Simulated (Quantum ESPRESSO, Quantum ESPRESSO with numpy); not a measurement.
```cif
data_tlbr
_symmetry_space_group_name_H-M 'Fm-3m'
_symmetry_Int_Tables_number 225
_cell_length_a 6.4174
_cell_length_b 6.4174
_cell_length_c 6.4174
_cell_angle_alpha 90.000
_cell_angle_beta 90.000
_cell_angle_gamma 90.000
_cell_volume 264.29
loop_
_atom_site_label
_atom_site_type_symbol
_atom_site_symmetry_multiplicity
_atom_site_Wyckoff_symbol
_atom_site_fract_x
_atom_site_fract_y
_atom_site_fract_z
_atom_site_occupancy
Tl1 Tl 4 a 0.00000 0.00000 0.00000 1
Br1 Br 4 b 0.50000 0.00000 0.00000 1
_calc_subject 'TlBr: band edges, effective masses and transport'
_calc_method 'DFT LDA, scalar-relativistic, plane waves, PseudoDojo norm-conserving pseudopotentials'
_calc_program 'Quantum ESPRESSO 7.5 and Quantum ESPRESSO with numpy post-processing'
_calc_settings_of_one_run 'cutoff 62 Ry, 6×6×6 k-mesh, fixed occupations, SCF threshold 1.00e-11 Ry'
_calc_cost '6 runs, 95 s in all on 4 MPI ranks of Arm Neoverse V2, shared host (the runs of this entry)'
_calc_notes 'Semilocal functionals usually give gaps that are too small, and light masses that are too light along with them. Spin–orbit coupling is left out, which can shift and split bands of the heavier elements.'
_calc_gap '1.492 eV, direct'
_calc_valence_band_maximum 'L'
_calc_conduction_band_minimum 'L'
_calc_electron_masses_m '0.235, 0.273, 0.273'
_calc_electron_valleys '4'
_calc_hole_masses_m '0.288, 0.288, 0.309'
_calc_hole_valleys '4'
_calc_seebeck_coefficient_at_300_k_n_type_1e19_cm_minus3_x_y_z '-249, -249, -249 µV/K'
_calc_seebeck_coefficient_at_300_k_p_type_1e19_cm_minus3_x_y_z '267, 267, 267 µV/K'
```

[Launcher and loader lines and one remark on files are left out of these logs.]

[Logs are printed without paths, hosts, clocks, repeated set-up lines and the standing remarks that a program may print on its own settings, such as how far it seeks lower states.]

[Hosts, paths, dates, database ids (printed as entryN), source tags and the programs' standing remarks are cut or masked in the printed files.]
